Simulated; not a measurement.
# Mg_i (6-fold void) (0) in a 56-atom cell of MgSc2S4 (Fd-3m), part 2 of 2

Wanted: the geometry of Mg_i (6-fold void) at charge 0 in MgSc2S4 (Fd-3m), and the states that it brings. We take a cell of 56 host atoms with 1 Mg put in.

Plane-wave PAW DFT, PBEsol; relaxation and single points of a defect supercell.

So far: The starting structure; Relaxing the atoms, PBEsol.

## (3) Single point

Level of this step: plane-wave PAW DFT, PBEsol; single point of a neutral defect supercell on the structure relaxed with PBEsol.

The relaxed structure is kept and the sampling changed to a 2×2×2 shifted mesh. This run also reports how far each state near the gap is spread, and the spin density at the nuclei.

The sampling is now a 2×2×2 shifted mesh.

File q0_M2.point/input.yaml:

```yaml
crystal:
  checkpoint: "../q0_M2.relax.run"
  host: checkpoint
basis:
  ecutwfc: 420
  xc_grid: 2
hamiltonian:
  xc: pbesol
kpoints:
  mp_grid: { grid: [2, 2, 2], shift: [0.5, 0.5, 0.5] }
magnetization:
  spin_polarized: true
  initial_magnetization: 2
  spin_locking: { lock_magnetization: hard }
scf:
  occupations: { method: fermi_dirac, width: 0.01 }
  max_iter: 60
output:
  forces: true
  eigenvalues: true
  charged_corrections:
    epsilon: 6.61
    static_epsilon: 15.67
    defect_position: [0.25, 0.25, 0.007651]
  eigenstates: { localisation: true }
  populations: true
  efg: {}
  band_densities: [{ bands: [v1, v1] }, { bands: [c1, c1] }]
  write_density: true
  write_potential: true
  volumetric_format: npy
checkpoint:
  read: "../q0_M2.relax.run"
  write: "../q0_M2.point.run"
  compress: false
  write_wavefunctions: false
  write_every: 100000
```

On the command line:

```
$ dft run input.yaml --threads 4 --pin off --max-ram 14131MiB --backend cpu --events-out ev --progress --plain --runs-dir out
```

Numbers of over 12 decimals in the logs are rounded to 6 here.

What it wrote:

```text
[...]
crystal.checkpoint: the structure is that of <dir>, a `relax` run, at its step 7: its result, under pbesol at a charge of 0 e; 57 atoms read, 0 with a starting moment; crystal.structure_sha256 for this input is
[...]
Crystal: 57 atoms, lattice volume = 1184.527 Å³
Basis set: ecut = 420 eV, 23031 PW (Γ), exchange–correlation on 144×144×144 points (8 copies of the dense FFT grid, shifted against one another)
Bands: 287, of which v1, the nominal top of the filled ones, is band 229 counted from 1 (228 counted from 0)
Symmetry: 1 space group operations
[...]
k-points: 4 of 8 (time reversal used)
[...]
Stability of the state it starts from, as read at its close in the collinear treatment: not read negative (Ritz values of 1 − χ₀K, real part plus size of imaginary part, from 1.1 to 1.1, by its mixing steps under no symmetry); [...]
Starting moments: Σ|m| = 2 μB on 57 of 57 sites; this step starts from the density that it was given
[...]
iter 1 solved again at ethr=1.30e-6 eV; its pass at ethr=3.10e-3 eV (dr2=5.96e-3 eV) is discarded
[...]
SCF iter  10: F=-79407.556840 eV  HF=-79407.556840 eV  |F-HF|=4.37e-11  |Δ(HF+E_count)|=   1.32e-9  Δρ=1.84e-7 (↑1.84e-7 ↓1.47e-7)  dr2=2.60e-9  dr2_m=3.57e-11  M=2.000 μB ∫|m|=2.134 μB  ethr=1.04e-11  ⟨swp⟩=6.5  Hψ=10678  notcnv=0
SCF 1 converged in 10 iterations: F = -79407.556840 eV  dr2 = 2.60e-9
[...]
SCF converged after 10 iterations
[...]
Magnetization: 2.0000 μB (230.0000 up, 228.0000 down)
Absolute magnetization: 2.1357 μB (∫|ρ↑−ρ↓|, with the PAW one-centre terms)
[...]
Per-site moments (μB) at R_I (Å): [(0.006971, 0.993456), (0.00686395, 0.993634), (0.00687265, 0.993623), [... 54 left out ...]
Free energy (F): -79407.556840 eV
[...]
Internal energy: -79407.553716 eV  (E = F + TS)
E sigma→0 (E₀):  -79407.555278 eV
Entropy (-TS):   -0.003125 eV (-0.055 meV/atom)
Fermi energy:    8.027398 (↑ 8.057393, ↓ 6.977681) eV
[...]
--- Forces (eV/Å), atoms counted from 1 ---
  atom   1  Mg    -0.00458357    -0.00410069    -0.00422473
  atom   2  Mg     0.00594533     0.00070552     0.00104220
  [... 1 atom left out ...]
  atom   4  Mg     0.00162440     0.00195073     0.00254308
  atom   5  Mg     0.00328188     0.00408160    -0.00622020
  [... 11 atoms left out ...]
  atom  17  Sc     0.01179790    -0.00837587     0.02695272
  [... 3 atoms left out ...]
  atom  21  Sc    -0.00492290     0.01104295     0.02720909
  [... 3 atoms left out ...]
  atom  25  S      0.00218229    -0.01261737     0.00875498
  [... 3 atoms left out ...]
  atom  29  S     -0.02080738    -0.01949201    -0.00624646
  [... 19 atoms left out ...]
  atom  49  S      0.01289344     0.01420735     0.01806838
  [... 3 atoms left out ...]
  atom  53  S     -0.01231661     0.00253606     0.00922344
  [... 3 atoms left out ...]
  atom  57  Mg    -0.00015508    -0.00384573    -0.03438220
  max |Σ_I F_I| component: 1.59e-5 eV/Å
--- PAW observables at the nuclei: V_zz in 10²¹ V/m², potentials from the cell's mean, atoms counted from 1 ---
  atom   1  Mg V_zz =    +0.361735   η = 0.7988   by run symmetry: allowed
            electrostatic potential = -1100.783979 V   contact ρ = 7763.602086 e/Å³   contact ρ_s (e/Å³): all electrons +0.322742, valence +0.319403
  [... 4 lines on atoms farther from the defect left out ...]
  atom   4  Mg V_zz =    +0.354714   η = 0.8336   by run symmetry: allowed
[...]
atom   5  Mg V_zz =    -2.533839   η = 0.3805   by run symmetry: allowed
[...]
atom  17  Sc V_zz =    +2.463250   η = 0.1741   by run symmetry: allowed
[...]
atom  21  Sc V_zz =    +2.476774   η = 0.1729   by run symmetry: allowed
[...]
atom  25  S  V_zz =    -4.003378   η = 0.6925   by run symmetry: allowed
[...]
atom  29  S  V_zz =    +0.613519   η = 0.9241   by run symmetry: allowed
[...]
atom  49  S  V_zz =    -0.615966   η = 0.9869   by run symmetry: allowed
[...]
atom  53  S  V_zz =    -4.002175   η = 0.6918   by run symmetry: allowed
[...]
atom  57  Mg V_zz =    +1.880647   η = 0.8395   by run symmetry: allowed
[...]
--- Band table (eV; the first three rows and the last of 8) ---
[...]
[... further k-points left out ...]
--- Löwdin populations: 57 sites ---
  site symbol       q [e]    m [muB]
     0     Mg      8.5750     0.0168
     1     Mg      8.5680     0.0151
  [... 1 atom left out ...]
     3     Mg      8.5749     0.0166
     4     Mg      8.5878     0.0202
  [... 11 atoms left out ...]
    16     Sc     10.2699     0.1838
  [... 3 atoms left out ...]
    20     Sc     10.2700     0.1834
  [... 3 atoms left out ...]
    24      S      6.8413    -0.0036
  [... 3 atoms left out ...]
    28      S      6.8402    -0.0020
  [... 19 atoms left out ...]
    48      S      6.8375    -0.0020
  [... 3 atoms left out ...]
    52      S      6.8414    -0.0036
  [... 3 atoms left out ...]
    56     Mg      8.5740     0.0022
  spilling = 0.005363 (of n_electrons = 458.000000)
--- Band densities, each state counted as filled ---
  window                                       electrons  max residual (eV)  cut levels
  bands: [v1, v1]                    1.000000 + 1.000000             1.8e-4           0
  bands: [c1, c1]                    1.000000 + 1.000000             1.8e-4           2
```

Elapsed: 4.8 min, on 4 threads of Arm Neoverse V1, shared host; peak memory 6.4 GiB.

Reading the cycles: dr2 is the Hartree energy of the density residual (eV), the measure of convergence; HF is the Harris–Foulkes estimate of the energy, which meets the free energy F at convergence.

Under PBEsol at a 2×2×2 shifted mesh the largest force component on this structure is 0.03 eV/Å.

From eigenstates.tsv, first k-point; energies on the run's zero. The participation number counts the atoms that a state is spread over, of 57; bands count from 0.

| spin | band | energy (eV) | occupation | participation | largest share on | share |
| --- | --- | --- | --- | --- | --- | --- |
| down | 222 | 5.421 | 1.00 | 22.4 | S40 | 0.09 |
| down | 223 | 5.546 | 1.00 | 31.6 | S41 | 0.07 |
| down | 224 | 5.559 | 1.00 | 29.3 | S52 | 0.08 |
| down | 225 | 5.647 | 1.00 | 31.0 | S30 | 0.06 |
| down | 226 | 5.899 | 1.00 | 31.1 | S44 | 0.07 |
| down | 227 | 5.920 | 1.00 | 30.9 | S44 | 0.07 |
| down | 228 | 8.022 | 0.00 | 37.9 | Sc10 | 0.05 |
| down | 229 | 8.142 | 0.00 | 30.3 | Sc13 | 0.05 |
| down | 230 | 8.143 | 0.00 | 26.1 | Sc13 | 0.10 |
| down | 231 | 8.271 | 0.00 | 28.5 | Sc17 | 0.07 |
| down | 232 | 8.316 | 0.00 | 31.2 | Sc17 | 0.06 |
| up | 224 | 5.546 | 1.00 | 29.7 | S52 | 0.08 |
| up | 225 | 5.637 | 1.00 | 31.0 | S30 | 0.06 |
| up | 226 | 5.891 | 1.00 | 30.8 | S44 | 0.07 |
| up | 227 | 5.911 | 1.00 | 31.0 | S44 | 0.07 |
| up | 228 | 7.928 | 1.00 | 36.4 | Sc17 | 0.05 |
| up | 229 | 8.033 | 0.92 | 27.9 | Sc24 | 0.07 |
| up | 230 | 8.088 | 0.04 | 22.5 | Sc13 | 0.11 |
| up | 231 | 8.181 | 0.00 | 25.5 | Sc17 | 0.09 |
| up | 232 | 8.225 | 0.00 | 31.1 | Sc17 | 0.06 |
| up | 233 | 8.296 | 0.00 | 31.2 | Sc13 | 0.07 |
| up | 234 | 8.497 | 0.00 | 17.6 | Sc21 | 0.13 |

Valence electrons by atom (Löwdin), nearest atoms first, with the excess over far atoms of the same element, which can also hold differences between inequivalent host sites (the log counts sites from 0):

```csv
atom,distance from the centre (Å),electrons,excess
Mg57,0.18,8.574,0.006
S49,2.27,6.837,0.137
S29,2.28,6.840,0.140
S53,2.40,6.841,0.141
S25,2.40,6.841,0.141
Sc21,2.73,10.270,0.058
Sc17,2.73,10.270,0.058
Mg5,3.00,8.588,0.020
```

The largest moments in the atoms' spheres: Sc17 0.10, Sc21 0.10, Sc24 0.07, Sc20 0.07, Sc9 0.07, Sc13 0.07 μB.

Contact couplings A = (2/3) μ0 ge μB gN μN ρs / (2S h), for each element's most abundant magnetic isotope:

```csv
atom,isotope,distance from the centre (Å),contact spin density (e/Å³),A (MHz)
Mg5,25Mg,3.00,0.357,-7.2
Mg7,25Mg,5.96,0.339,-6.9
Mg6,25Mg,5.96,0.339,-6.9
Mg1,25Mg,3.75,0.323,-6.5
Mg3,25Mg,6.43,0.320,-6.5
Mg2,25Mg,6.43,0.319,-6.5
Mg4,25Mg,3.76,0.319,-6.5
Mg8,25Mg,7.90,0.291,-5.9
Sc21,45Sc,2.73,0.0472,3.8
Sc17,45Sc,2.73,0.0466,3.8
```

Spin density in the ac plane at fractional y = 0.250, through the centre, with atoms of Mg within 0.45 Å of it.

Ten even steps from '_' (-0.25 × 1e-3 e/Å³) to '@' (3.63 × 1e-3 e/Å³), each cell a mean:
```
....::==**##++--==**##++--::......__..::----------::..____..
::--==++%%@@##++**%%@@##==----::..____..::------::..______..
==++++==****++--==++**++==++++--..____..::======--::______::
++**++::::====--====--::--****==::____::==++++++++--..__..--
++**==--==**########++----++++==::....::====----==--......--
======--++%%@@@@@@@@##==--====--::....----::----::--::....::
--==----++##@@@@@@%%**==------::......::--::--::::--::....::
--====----++**##****==----====--..__..::------------..__..::
==****--..::======--....==**++--..____..::------::::____..::
--++**==--==++++++==----++**==--..______..::::::....______::
::--====++************++==----::..____....::::::::....____..
..::::::==++++++++++==--::::..........::----------::........
........::::--------::..............::--==++++++++==::::....
....______....::::....______..::--------==++++++==--------::
::..____..::::::::::..______..--==++--....--====--....==++==
::..__..::--::::::----::......::====::..::==++++==::..====--
......::----::==----==--......::----::::++######**==::::--::
........--==--------==::..__..::::::..--++%%@@@@##==::..::::
....__..--++********==::..__..::--::::--**%%@@@@%%==::::--::
::..__..::++%%@@@@##==..____..--++++--::++##%%%%**--::==++==
--..____..--**####++::..__..::==**%%++..::++****==..::####++
::..______::------::..______..--++**++::--++++++==::--****==
....____....::----......____..::::----==++******++==------::
......::----::--::::--::............::--==++++++++==::......
```
Columns run along a (10.6 Å), rows up along c (10.6 Å). Atoms in or near the plane, at fractional coordinates: Mg at (0.25, 0.29), Mg at (0.75, 0.75), Mg at (0.25, 0.02).

Valence density in the ac plane at fractional y = 0.250, through the centre, with atoms of Mg within 0.45 Å of it. It is the smooth field of the valence electrons, not physical close to the nuclei.

Ten steps, logarithmic in the rise over the least value, from '_' (0 e/Å³) to '@' (20 e/Å³), each cell a mean:
```
__________..--++==....______________________________________
______....................__________________________________
____....::............::....________________________________
____..........____..........________________________________
______......________......________________--++==..__________
________________________________________..##@@@@++__________
________________________________________..**@@%%==__________
______......________......________________..----..__________
____..........____....::....________________________________
____..........____..........________________________________
______......________......__________________________________
____________________________________________________________
____________________________________________________________
____________________________________......________......____
__________________________________..::::....____....::....__
__________..--**++::______________....::....____....::....__
__________::##@@@@==..______________......________......____
__________..**@@%%==________________________________________
____________..--::..________________________________..______
__________________________________........______........____
________....________....__________..::::....____....::....__
__________....----....____________........______..........__
__________..**@@%%==..________________..____________..______
__________::##@@@@++..______________________________________
```
Columns run along a (10.6 Å), rows up along c (10.6 Å). Atoms in or near the plane, at fractional coordinates: Mg at (0.25, 0.29), Mg at (0.75, 0.75), Mg at (0.25, 0.02).

Electrostatic potential energy in the ac plane at fractional y = 0.250, through the centre, with atoms of Mg within 0.45 Å of it. With pseudopotentials it is smooth inside the atoms' cores, unlike the true potential.

Ten even steps from '0' (-27 eV) to '9' (11 eV), each cell a mean:
```
999987412578999999999999999999
999988777888999999999999999999
999888899888899999999999999999
998888999988899999998877899999
999889999998999999987412589999
999999999999999999985000278999
999999999999999999986000378999
999889999988899999987544689999
998888999888899999999888899999
998888999988899999999999999999
999999999999999999999999999999
999999999999999999999999999999
999999999999999999999999999999
999999999999999999889999988999
999998777889999998888999888899
999987312579999998888999888899
999985000278999999989999998999
999985100378999999999999999999
999987544689999999999999999999
999998877899999999888999988899
999998877889999998888999888899
999987544689999998888999988899
999985100378999999999999999999
999985000168999999999999999999
```
Columns run along a (10.6 Å; values clipped at the 3rd and 97th percentile), rows up along c (10.6 Å). Atoms in or near the plane, at fractional coordinates: Mg at (0.25, 0.29), Mg at (0.75, 0.75), Mg at (0.25, 0.02).

From the caveats of place-levels on the PBEsol run of this state at a 2×2×2 shifted mesh, each cut to its opening words:

- charge 0 (2 μB): its displacements don't fall off away from the defect: farther atoms stand 0.073 Å off the host's places
- charge 0 (2 μB): its moments are held at its close (magnetization.spin_locking), by a field of 0.018 eV a Bohr magneton, and its energy and levels are of the state that this [...]

## (4) Results

```yaml
charge: 0
total_moment: 2.00 μB, locked in the input
energy_over_the_lowest_state_of_this_charge_uncorrected: 0.03 eV
energy_gained_in_the_first_finished_relaxation_of_this_state_as_set_up: 2.74 eV, from the start as set up
largest_displacement_from_the_places_given_at_the_start: 0.43 Å
neighbours_of_mg57: S 2.30, S 2.30, S 2.39, S 2.40, Mg 2.82, Sc 2.85, Sc 2.85 Å
states_at_the_filling_edge: filled in part
```

What this shows: At charge 0 the cell relaxes by 2.74 eV from its start (a figure that depends in part on that start) in its first finished relaxation; after the last one (PBEsol) atoms stand up to 0.43 Å from the places given at the start. place-levels (PBEsol) holds charge 0 at 0 μB (lowest) and 2 μB (0.03 eV over the lowest), and puts (+1/0) at 1.46 eV (with band filling) (no change of the lowest state) and (0/−1) at 1.46 eV (with band filling) (no change of the lowest state) above the valence top, with a gap of 1.46 eV. Another run of this charge, with another spin or start, lies 0.03 eV lower under PBEsol at a 2×2×2 shifted mesh, a margin that sampling or further relaxation can turn. The energy fell by 2.735 eV from the randomly displaced start; against the sites as typed, Mg5 ends farthest off, by 0.43 Å, once the mean shift is taken out. Under PBEsol at a 2×2×2 shifted mesh, some levels at the filling edge are filled in part, under a smearing of 0.01 eV. Under PBEsol the spin or a carrier reads as spread out; as far as it is, those hyperfine couplings shrink as the cell grows and aren't those of a centre alone. What this leaves open: PBEsol makes the gap too small and tends to spread out bound carriers.

[Logs are printed without paths, hosts, clocks, repeated set-up lines and the standing remarks that a program may print on its own settings, such as how far it seeks lower states.]

[Hosts, paths, dates, database ids (printed as entryN), source tags and the programs' standing remarks are cut or masked in the printed files.]

[A defect's name tells the site on which it was built; relaxed atoms can leave that site.]

[For some hosts the program warned that the k-mesh of the response run may be too coarse for force constants and the static dielectric constant; such warnings are not shown here.]
